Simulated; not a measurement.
# Bands by layer and vacuum level of bilayer ZrS3, part 3 of 3

Wanted: the bands by layer, the work function or ionisation potential, and valence spectra of bilayer ZrS3.

DFT, PBEsol, plane-wave PAW, default files, scalar-relativistic (the session's first sound run).

So far, gap on the k-mesh (eV): step 3 (relaxation) 1.15.

### 4. Layer-resolved bands, DOS and potential (continued)

The broadened DOS, unweighted empty DOS by E, zero at the valence-band maximum; read off at these points:

| E (eV) | broadened DOS, unweighted empty DOS (states/eV/cell) |
| --- | --- |
| -0.94 | 0 |
| -0.84 | 0 |
| -0.64 | 0 |
| -0.54 | 0 |
| -0.34 | 0 |
| -0.24 | 0 |
| -0.04 | 0 |
| 0.06 | 0 |
| 0.26 | 8.2e-5 |
| 0.36 | 4.3e-4 |
| 0.56 | 0.00725 |
| 0.66 | 0.0231 |
| 0.86 | 0.148 |
| 0.96 | 0.307 |
| 1.16 | 0.972 |
| 1.26 | 1.55 |
| 1.46 | 3.26 |
| 1.56 | 4.23 |
| 1.76 | 5.54 |
| 1.86 | 5.76 |
| 2.06 | 5.94 |
| 2.16 | 6.19 |
| 2.36 | 6.94 |
| 2.46 | 7.27 |
| 2.66 | 7.96 |
| 2.76 | 8.66 |
| 2.96 | 11.2 |
| 3.06 | 12.7 |
| 3.26 | 14.8 |
| 3.36 | 15.2 |

The spectra weight each projected shell by its atomic cross section (Dirac–Hartree–Slater) and angular factor, for linear light with the analyser at 30° from the polarisation. Broadening, on top of any smearing of the DOS itself: a Gaussian of 0.1 eV and a Lorentzian of 0.1 eV plus 0 times the binding energy (full widths), Fermi edge at 20 K. Each atom is damped by exp[−depth/(λ cos θ)], θ = 45° from the normal, λ from the universal curve. Curves are cut 10 eV under the photon energy, above any shell that the free atom's threshold puts out of reach, or at the lower edge of the window: 9.4 eV at 21.2 eV, 28.6 eV at 150 eV, 28.6 eV at 1486.7 eV and 28.6 eV at 8047.8 eV. A star in tables and legends marks shells that hold the states left over by the projection (0.7 % of the filled ones), a stand-in for orbitals that the files don't project on. Dipole terms alone, which is rough above 3 keV; no background, satellites or final-state effects.

How the area divides among the shells (%):

| shell | 21.2 eV | 150 eV | 1486.7 eV | 8047.8 eV |
| --- | --- | --- | --- | --- |
| S 3s | 0.0 | 24.6 | 24.1 | 31.7 |
| S 3p | 62.6 | 57.3 | 11.7 | 2.5 |
| Zr 5s | 0.0 | 0.3 | 0.6 | 1.7 |
| Zr 4p | 0.0 | 12.8 | 57.7 | 62.9 |
| Zr 4d | 37.2 | 4.9 | 5.8 | 1.1 |

Regions along c: top from 19.2 to 26.1 Å, middle from 12.2 to 17.9 Å.

States with weight above 0.08 nearest the zero at Y of the zone, within the window kept, -5.8 to 4.3 eV (levels that the program groups as degenerate share a row):

| E (eV) | weight, total | weight, top | weight, middle |
| --- | --- | --- | --- |
| -2.85 | 2.00 | 0.49 | 0.42 |
| -2.83 | 2.00 | 0.46 | 0.26 |
| -2.80 | 2.00 | 0.53 | 0.40 |
| -2.75 | 2.00 | 0.49 | 0.61 |
| -1.87 | 2.00 | 0.09 | 1.61 |
| -1.81 | 2.00 | 0.95 | 0.08 |
| -1.60 | 2.00 | 0.49 | 0.23 |
| -1.51 | 2.00 | 0.47 | 0.42 |
| -0.79 | 2.00 | 0.23 | 1.37 |
| -0.72 | 2.00 | 0.79 | 0.06 |

States with weight above 0.08 nearest the zero at S of the zone, within the window kept, -5.8 to 4.3 eV (levels that the program groups as degenerate share a row):

| E (eV) | weight, total | weight, top | weight, middle |
| --- | --- | --- | --- |
| -2.90 | 2.00 | 0.45 | 1.06 |
| -2.72 | 2.00 | 0.42 | 0.98 |
| -2.02 | 2.00 | 0.47 | 0.28 |
| -1.97 | 2.00 | 0.53 | 0.22 |
| -1.40 | 2.00 | 0.44 | 0.61 |
| -1.33 | 2.00 | 0.54 | 0.45 |
| -0.92 | 2.00 | 0.63 | 0.50 |
| -0.81 | 2.00 | 0.38 | 0.92 |
| 1.76 | 2.00 | 0.06 | 1.78 |
| 1.80 | 2.00 | 0.94 | 0.08 |

The largest force component on a free atom is 0.078 eV/Å. The relaxation held a dispersion term that this run leaves out, so the two needn't agree; the term doesn't enter the levels.

### 5. With spin–orbit coupling

This step: DFT, PBEsol, plane-wave PAW, default files, with spin-orbit coupling.

Spin–orbit coupling splits and shifts levels of heavy atoms, so the bands are solved again with spinors.

Input file input.yaml:

```yaml
crystal:
  lattice:
    - [5.178484273, 0.0, 0.0]
    - [0.0, 3.65162466, 0.0]
    - [0.0, 0.0, 30.0328272852]
  atoms:
    - { symbol: S, position: [0.714915741, 0.25, 0.7361459329] }
    - { symbol: S, position: [0.1163132959, 0.25, 0.7362029797] }
    - { symbol: Zr, position: [0.9158205799, 0.75, 0.6852219688] }
    - { symbol: S, position: [0.4162930273, 0.75, 0.6576019763] }
    - { symbol: S, position: [0.9158426308, 0.25, 0.6240481147] }
    - { symbol: Zr, position: [0.4165423084, 0.25, 0.5964676481] }
    - { symbol: S, position: [0.2110741896, 0.75, 0.5468435072] }
    - { symbol: S, position: [0.6116240916, 0.75, 0.5447278469] }
    - { symbol: S, position: [0.9294703306, 0.25, 0.4552721531] }
    - { symbol: S, position: [0.3300202325, 0.25, 0.4531564928] }
    - { symbol: Zr, position: [0.1245521137, 0.75, 0.4035323519] }
    - { symbol: S, position: [0.6252517913, 0.75, 0.3759518853] }
    - { symbol: S, position: [0.1248013948, 0.25, 0.3423980237] }
    - { symbol: Zr, position: [0.6252738423, 0.25, 0.3147780312] }
    - { symbol: S, position: [0.4247811263, 0.75, 0.2637970203] }
    - { symbol: S, position: [0.8261786811, 0.75, 0.2638540671] }
kpoints:
  mp_grid: { grid: [6, 8, 1] }
  band_path:
    path:
      - [0.5, 0.0, 0.0]
      - [0.0, 0.0, 0.0]
      - [0.0, 0.5, 0.0]
      - [0.5, 0.5, 0.0]
      - [0.5, 0.0, 0.0]
    npoints: 15
scf:
  occupations: { method: fermi_dirac, width: 0.02 }
  n_extra_bands: 36
hamiltonian:
  xc: pbesol
  pseudopotentials: { kind: paw_fr }
output:
  forces: true
  write_potential: true
  volumetric_format: []
  fatbands: true
magnetization:
  noncollinear: true
  spin_orbit: true
```

The run is started by

```
$ dft run input.yaml --threads 4 --pin off --max-ram 14336MiB --backend cpu --events-out ev --progress --plain --runs-dir out
```

Numbers of over 12 decimals in the logs are rounded to 6 here.

The program printed:

```text
[...]
non-collinear run that drives no moment, with spin-orbit: no starting moment large enough to seed its density (crystal.atoms[].spin), no starting occupations that ask for one, no magnetisation constraint and no magnetic field, so the semilocal B_xc is pinned to zero
Crystal: 16 atoms, lattice volume = 567.917 Å³
Basis set: ecut = 420 eV, 11125 PW (Γ), exchange–correlation on 72×50×432 points (8 copies of the dense FFT grid, shifted against one another)
Bands: 156, of which v1, the nominal top of the filled ones, is band 120 counted from 1 (119 counted from 0)
Symmetry: 4 space group operations + 4 with time reversal
[...]
k-points: 20 of 48
Projection manifold: j_resolved (fully-relativistic pseudo-atomic orbitals)
[...]
SCF iter   1: F=—  HF=-27160.012625 eV  |F-HF|=—  |Δ(HF+E_count)|=         —  Δρ=3.31e-2  dr2=9.58e0  dr2_m=0.00e0 (ungated)  ethr=3.10e-3  |M|=0.00e0 ∫|m|=0.00e0 μB  |m|>n=0.0e0 m-floor=0.0e0 τ_xc=0.0e0  β_m=0.30  ⟨swp⟩=8.1  Hψ=9064  notcnv=0  defer=16
[...]
spin=Noncollinear: Resta preconditioning applied to the charge; magnetization (m_x, m_y, m_z) channels mix plain (no charge-response kernel on spin).
SCF iter   2: F=—  HF=-27158.143923 eV  |F-HF|=—  |Δ(HF+E_count)|=    1.87e0  Δρ=2.16e-2  dr2=3.48e0  dr2_m=0.00e0 (ungated)  ethr=3.10e-3  |M|=0.00e0 ∫|m|=0.00e0 μB  |m|>n=0.0e0 m-floor=0.0e0 τ_xc=0.0e0  β_m=0.52  ⟨swp⟩=2.6  Hψ=2500  notcnv=0  defer=550
[...]
SCF iter  11: F=-27157.182148 eV  HF=-27157.182148 eV  |F-HF|=1.51e-8  |Δ(HF+E_count)|=   1.09e-9  Δρ=1.16e-6  dr2=2.41e-8  dr2_m=0.00e0 (ungated)  ethr=8.33e-11  |M|=0.00e0 ∫|m|=0.00e0 μB  |m|>n=0.0e0 m-floor=0.0e0 τ_xc=0.0e0  ⟨swp⟩=19.6  Hψ=14007  notcnv=0
SCF 1 converged in 11 iterations: F = -27157.182148 eV  dr2 = 2.41e-8
[...]
SCF converged after 11 iterations
Magnetization: |M| = 0.0000 μB,  M = (+0.0000, +0.0000, +0.0000) μB
Absolute magnetization: 0.0000 μB (∫|m|)
  site 0: m = (+0.0000, +0.0000, +0.0000) μB, |m| = 0.0000 μB  (R = 0.86 Å)
  site 1: m = (+0.0000, +0.0000, +0.0000) μB, |m| = 0.0000 μB  (R = 0.86 Å)
  site 2: m = (+0.0000, +0.0000, +0.0000) μB, |m| = 0.0000 μB  (R = 1.07 Å)
  site 3: m = (+0.0000, +0.0000, +0.0000) μB, |m| = 0.0000 μB  (R = 1.07 Å)
  site 4: m = (+0.0000, +0.0000, +0.0000) μB, |m| = 0.0000 μB  (R = 1.07 Å)
  site 5: m = (+0.0000, +0.0000, +0.0000) μB, |m| = 0.0000 μB  (R = 1.07 Å)
  site 6: m = (+0.0000, +0.0000, +0.0000) μB, |m| = 0.0000 μB  (R = 0.86 Å)
  site 7: m = (+0.0000, +0.0000, +0.0000) μB, |m| = 0.0000 μB  (R = 0.86 Å)
  site 8: m = (+0.0000, +0.0000, +0.0000) μB, |m| = 0.0000 μB  (R = 0.86 Å)
  site 9: m = (+0.0000, +0.0000, +0.0000) μB, |m| = 0.0000 μB  (R = 0.86 Å)
  site 10: m = (+0.0000, +0.0000, +0.0000) μB, |m| = 0.0000 μB  (R = 1.07 Å)
  site 11: m = (+0.0000, +0.0000, +0.0000) μB, |m| = 0.0000 μB  (R = 1.07 Å)
  site 12: m = (+0.0000, +0.0000, +0.0000) μB, |m| = 0.0000 μB  (R = 1.07 Å)
  site 13: m = (+0.0000, +0.0000, +0.0000) μB, |m| = 0.0000 μB  (R = 1.07 Å)
  site 14: m = (+0.0000, +0.0000, +0.0000) μB, |m| = 0.0000 μB  (R = 0.86 Å)
  site 15: m = (+0.0000, +0.0000, +0.0000) μB, |m| = 0.0000 μB  (R = 0.86 Å)
Free energy (F): -27157.182148 eV
[...]
Internal energy: -27157.182148 eV  (E = F + TS)
E sigma→0 (E₀):  -27157.182148 eV
Fermi energy:    2.402251 eV
[...]
--- Forces (eV/Å), atoms counted from 1 ---
  atom   1  S     -0.00317970     0.00000000     0.07489193
  atom   2  S      0.00981433     0.00000000     0.07720495
  atom   3  Zr    -0.00349345     0.00000000     0.07830543
  atom   4  S      0.00299258     0.00000000     0.03988533
  atom   5  S      0.00120469     0.00000000     0.00814189
  atom   6  Zr     0.00192925     0.00000000     0.03102920
  atom   7  S     -0.01271237     0.00000000    -0.00570691
  atom   8  S      0.00494339     0.00000000    -0.00156182
  atom   9  S     -0.00494339     0.00000000     0.00156182
  atom  10  S      0.01271237     0.00000000     0.00570691
  atom  11  Zr    -0.00192925     0.00000000    -0.03102920
  atom  12  S     -0.00120469     0.00000000    -0.00814189
  atom  13  S     -0.00299258     0.00000000    -0.03988533
  atom  14  Zr     0.00349345     0.00000000    -0.07830543
  atom  15  S     -0.00981433     0.00000000    -0.07720495
  atom  16  S      0.00317970     0.00000000    -0.07489193
  max |Σ_I F_I| component: 1.73e-18 eV/Å
--- Band table (eV; the first three rows and the last of 20) ---
  k-point 0: bands = [... 116 lower, 1.7746, 1.7746, 1.8163, 1.8163, 2.9662, 2.9662, 2.9954, 2.9954, ... 32 higher]
  k-point 1: bands = [... 116 lower, 1.5988, 1.5988, 1.6070, 1.6070, 3.3974, 3.3974, 3.3996, 3.3996, ... 32 higher]
  k-point 2: bands = [... 116 lower, 1.2677, 1.2677, 1.2857, 1.2857, 4.1333, 4.1333, 4.1420, 4.1420, ... 32 higher]
  k-point 19: bands = [... 116 lower, 1.0033, 1.0033, 1.0033, 1.0033, 3.5694, 3.5694, 3.5694, 3.5694, ... 32 higher]
```

It took 19 min on 4 threads of Arm Neoverse V2, shared host; peak memory 7.5 GiB; 74 min of CPU time.

This step gave:

```yaml
free_energy: -27157.1821 eV
fermi_energy: 2.402 eV
gap_on_the_k_mesh: 1.150 eV
gap_on_the_path: 1.149 eV
least_direct_gap_on_the_path: 1.150 eV
valence_top_on_path: 0.0015 eV
ionisation_potential_upper_face: 6.028 eV
upper_vacuum_level_less_the_lowest_empty_level_kohn_sham_affinity: 4.878 eV
ionisation_potential_lower_face: 6.028 eV
```

Electronic bands along the path, in eV, zero at the valence-band maximum; v1 is the highest filled band, c1 the lowest empty one:

| point | v4 | v3 | v2 | v1 | c1 | c2 | c3 | c4 |
| --- | --- | --- | --- | --- | --- | --- | --- | --- |
| X | -0.18 | -0.18 | -0.01 | -0.01 | 1.33 | 1.33 | 1.55 | 1.55 |
| 0.47 of the way | -0.07 | -0.07 | -0.02 | -0.02 | 1.40 | 1.40 | 1.45 | 1.45 |
| Γ | -0.04 | -0.04 | 0.00 | 0.00 | 1.15 | 1.15 | 1.18 | 1.18 |
| 0.53 of the way | -0.57 | -0.57 | -0.56 | -0.56 | 2.42 | 2.42 | 2.42 | 2.42 |
| Y | -0.72 | -0.72 | -0.72 | -0.72 | 3.34 | 3.34 | 3.34 | 3.34 |
| 0.53 of the way | -0.78 | -0.78 | -0.78 | -0.78 | 2.74 | 2.74 | 2.77 | 2.77 |
| S | -0.81 | -0.81 | -0.81 | -0.81 | 1.75 | 1.75 | 1.75 | 1.75 |
| 0.53 of the way | -0.58 | -0.58 | -0.46 | -0.46 | 1.47 | 1.47 | 1.69 | 1.69 |
| X | -0.18 | -0.18 | -0.01 | -0.01 | 1.33 | 1.33 | 1.55 | 1.55 |

The two runs compared:

| quantity | this run | base run | difference |
| --- | --- | --- | --- |
| ionisation potential, upper face (eV) | 6.0281 | 6.0337 | -0.00560 |
| upper vacuum level less the lowest empty level (Kohn–Sham affinity) (eV) | 4.8782 | 4.8793 | -0.00110 |
| gap on the k-mesh (eV) | 1.1499 | 1.1543 | -0.00439 |

The path shows a nearly direct (within 0.01 eV) gap of 1.15 eV (valence top between X and Γ, conduction bottom at Γ).

### 6. Density and potential on the grid

This step: DFT, PBEsol, plane-wave PAW, default files, scalar-relativistic.

The density, the localisation function and the potential are written on the grid, to look at the bonding.

Changes to input.yaml since step 5:

```diff
@@ -24,23 +24,13 @@
   mp_grid: { grid: [6, 8, 1] }
-  band_path:
-    path:
-      - [0.5, 0.0, 0.0]
-      - [0.0, 0.0, 0.0]
-      - [0.0, 0.5, 0.0]
-      - [0.5, 0.5, 0.0]
-      - [0.5, 0.0, 0.0]
-    npoints: 15
 scf:
   occupations: { method: fermi_dirac, width: 0.02 }
-  n_extra_bands: 36
+  n_extra_bands: 13
 hamiltonian:
   xc: pbesol
-  pseudopotentials: { kind: paw_fr }
+  pseudopotentials: { kind: paw }
 output:
   forces: true
+  write_density: true
   write_potential: true
-  volumetric_format: []
-  fatbands: true
-magnetization:
-  noncollinear: true
-  spin_orbit: true
+  elf: true
+  volumetric_format: npy
```

The program printed:

```text
[...]
Crystal: 16 atoms, lattice volume = 567.917 Å³
Basis set: ecut = 420 eV, 11125 PW (Γ), exchange–correlation on 72×50×432 points (8 copies of the dense FFT grid, shifted against one another)
Bands: 73, of which v1, the nominal top of the filled ones, is band 60 counted from 1 (59 counted from 0)
Symmetry: 4 space group operations
[...]
k-points: 20 of 48
[...]
SCF iter   1: F=—  HF=-27153.823260 eV  |F-HF|=—  |Δ(HF+E_count)|=         —  Δρ=5.39e-3  dr2=4.51e-1  ethr=1.77e-3  ⟨swp⟩=8.2  Hψ=6575  notcnv=0  defer=5
[...]
SCF iter   9: F=-27153.768100 eV  HF=-27153.768100 eV  |F-HF|=3.71e-9  |Δ(HF+E_count)|=   1.17e-7  Δρ=1.45e-6  dr2=2.51e-8  ethr=8.33e-11  ⟨swp⟩=19.6  Hψ=12772  notcnv=0
SCF 1 converged in 9 iterations: F = -27153.768100 eV  dr2 = 2.51e-8
[...]
SCF converged after 9 iterations
Free energy (F): -27153.768100 eV
[...]
Internal energy: -27153.768100 eV  (E = F + TS)
E sigma→0 (E₀):  -27153.768100 eV
Fermi energy:    2.397454 eV
[...]
--- Forces (eV/Å), atoms counted from 1 ---
  atom   1  S     -0.00204307     0.00000000     0.07503400
  atom   2  S      0.00868197     0.00000000     0.07735980
  atom   3  Zr    -0.00348525     0.00000000     0.07848679
  atom   4  S      0.00299552     0.00000000     0.04028422
  atom   5  S      0.00123420     0.00000000     0.00769070
  atom   6  Zr     0.00189999     0.00000000     0.03083054
  atom   7  S     -0.01153556     0.00000000    -0.00576592
  atom   8  S      0.00378354     0.00000000    -0.00163855
  atom   9  S     -0.00378354     0.00000000     0.00163855
  atom  10  S      0.01153556     0.00000000     0.00576592
  atom  11  Zr    -0.00189999     0.00000000    -0.03083054
  atom  12  S     -0.00123420     0.00000000    -0.00769070
  atom  13  S     -0.00299552     0.00000000    -0.04028422
  atom  14  Zr     0.00348525     0.00000000    -0.07848679
  atom  15  S     -0.00868197     0.00000000    -0.07735980
  atom  16  S      0.00204307     0.00000000    -0.07503400
  max |Σ_I F_I| component: 4.16e-17 eV/Å
--- Band table (eV; the first three rows and the last of 20) ---
  k-point 0: bands = [... 56 lower, 1.5897, 1.6524, 1.7689, 1.8107, 2.9650, 2.9941, 3.5115, 3.5365, ... 9 higher]
  k-point 1: bands = [... 56 lower, 1.4474, 1.5204, 1.5977, 1.6004, 3.3968, 3.3984, 3.9648, 3.9999, ... 9 higher]
  k-point 2: bands = [... 56 lower, 1.1491, 1.2079, 1.2668, 1.2834, 4.1331, 4.1416, 4.5353, 4.5481, ... 9 higher]
  k-point 19: bands = [... 56 lower, 0.8953, 0.8953, 1.0024, 1.0024, 3.5690, 3.5690, 3.6128, 3.6128, ... 9 higher]
```

Wall time 17 s (4 threads); peak memory 1.7 GiB; 65 s of CPU time.

This step gave:

```yaml
free_energy: -27153.7681 eV
fermi_energy: 2.397 eV
gap_on_the_k_mesh: 1.154 eV
ionisation_potential_upper_face: 6.034 eV
upper_vacuum_level_less_the_lowest_empty_level_kohn_sham_affinity: 4.879 eV
ionisation_potential_lower_face: 6.034 eV
```

Electrostatic potential energy in the ca plane at fractional y = 0.250, with atoms of S and Zr within 0.2 Å of it. With pseudopotentials it is smooth inside the atoms' cores, unlike the true potential.

Ten even steps from '0' (-46 eV) to '9' (8 eV), each cell a mean:
```
98778999986132379999999962323799987667999999
88889999996222489999999962223799987557899999
55689999998534799999999985336899984213799999
00268999999878999999999988778999972232699999
00047999999999999999998888899999973222799999
00047999999999999999987545789999986335899999
00268999999878999999974000479999998888999999
55689999997423799999872000278999999999999999
88889999985132489999872000278999999999999999
98777999985132489999985101589999998778999999
96323799987322689999987656789999985335899999
84232589998656899999999888889999973222799999
84232589998655799999999987678999972232699999
96323799997311589999999974225899984214899999
```
Columns run along c (16.0 Å, from fractional 0.31 to 0.84 of the cell; values clipped at the 3rd and 97th percentile), rows up along a (5.2 Å). Atoms in or near the plane, at fractional coordinates: S at (0.74, 0.71), S at (0.74, 0.12), S at (0.62, 0.92), Zr at (0.60, 0.42), S at (0.46, 0.93), S at (0.45, 0.33), S at (0.34, 0.12), Zr at (0.31, 0.63).

Valence density in the ca plane at fractional y = 0.250, with atoms of S and Zr within 0.2 Å of it. It is the smooth field of the valence electrons, not physical close to the nuclei.

Ten steps, logarithmic in the rise over the least value, from '0' (0.0 e/Å³) to '9' (3.8 e/Å³), each cell a mean:
```
00000000000000000001112345665432357646642100
00000000000000000011222344443222356767642100
00000000000000000012234566532211245666532101
00000000000000000011236899742221123454321111
00000000000000000011237999953221112233211112
00000000000000000011237999953221112333211112
00000000000000000011236899742221234555321112
00000000000000000012234566532212246676532112
00000000000000000011222344443222357667642112
00000000000000000001112345665432457657642112
00000000000000000000112356776543356777532112
00000000000000000000012367667643345676531112
00000000000000000000012367657643345676531111
00000000000000000000112356776543356767642101
```
Columns run along c (16.0 Å, from fractional 0.02 to 0.56 of the cell), rows up along a (5.2 Å). Atoms in or near the plane, at fractional coordinates: S at (0.46, 0.93), S at (0.45, 0.33), S at (0.34, 0.12), Zr at (0.31, 0.63).

ELF in the ca plane at fractional y = 0.250, with atoms of S and Zr within 0.2 Å of it. It is the smooth field of the valence electrons, not physical close to the nuclei.

Values, 8 rows by 16 columns, each cell a mean:
```
0.00 0.00 0.00 0.00 0.00 0.00 0.02 0.07 0.18 0.67 0.47 0.23 0.73 0.43 0.68 0.02
0.00 0.00 0.00 0.00 0.00 0.00 0.03 0.09 0.32 0.38 0.09 0.09 0.65 0.79 0.50 0.02
0.00 0.00 0.00 0.00 0.00 0.00 0.02 0.06 0.59 0.59 0.09 0.04 0.14 0.28 0.09 0.05
0.00 0.00 0.00 0.00 0.00 0.00 0.02 0.07 0.61 0.61 0.08 0.05 0.33 0.57 0.18 0.05
0.00 0.00 0.00 0.00 0.00 0.00 0.03 0.09 0.17 0.31 0.15 0.16 0.73 0.73 0.52 0.03
0.00 0.00 0.00 0.00 0.00 0.00 0.02 0.05 0.27 0.80 0.61 0.28 0.68 0.45 0.48 0.05
0.00 0.00 0.00 0.00 0.00 0.00 0.00 0.02 0.48 0.54 0.67 0.31 0.53 0.69 0.23 0.05
0.00 0.00 0.00 0.00 0.00 0.00 0.01 0.02 0.45 0.68 0.70 0.30 0.59 0.61 0.39 0.02
```
Columns run along c (16.0 Å, from fractional 0.02 to 0.56 of the cell), rows up along a (5.2 Å). Atoms in or near the plane, at fractional coordinates: S at (0.46, 0.93), S at (0.45, 0.33), S at (0.34, 0.12), Zr at (0.31, 0.63).

### 7. Outcome

| Item | Value |
| --- | --- |
| ionisation potential | 6.03 eV |
| electron affinity (Kohn–Sham) | 4.88 eV |

What this shows: The valence top of bilayer ZrS3 lies 6.03 eV below the vacuum and the lowest empty level 4.88 eV without spin–orbit coupling (6.03 and 4.88 eV with it). The scalar-relativistic gap is 0.10 eV wider than in the crystal as given, the usual direction, since the bands that disperse along the stacking narrow in few sheets; relaxation of the sheet may add to it. At 21.2 eV the valence spectrum has its highest listed peaks within 8.95 eV at 0.8 eV (S 3p), 1.4 eV (S 3p), 1.8 eV (S 3p), 2.8 eV (S 3p) and 3.7 eV (S 3p). At 1486.7 eV the valence spectrum has its highest listed peaks within 13 eV at 0.8 eV (S 3p), 3.7 eV (S 3p), 10.1 eV (S 3s), 10.5 eV (S 3s) and 11.5 eV (S 3s), and the deeper Zr 4p line at 26.5 eV is higher still (without the spin–orbit splitting that a measurement shows). The shell named is the one with most of the intensity, cross sections included, not always the one with most states there. With spin-orbit coupling on, the ionisation potential stays within 0.02 eV. The structure comes from a computed Materials Project entry, not from a measurement. The in-plane lattice is the parent's, not this functional's own, and band edges are sensitive to such strain. The affinity uses the Kohn–Sham gap, which is too small, so the true affinity is lower and the true ionisation potential usually higher.

[Logs are printed without paths, hosts, clocks, repeated set-up lines and the standing remarks that a program may print on its own settings, such as how far it seeks lower states.]

[Hosts, paths, dates, database ids (printed as entryN), source tags and the programs' standing remarks are cut or masked in the printed files.]

[Maps of the electrostatic potential energy from the program leave out the sawtooth potential of an applied field or a dipole correction, so their vacuum need not be flat; work functions include it.]
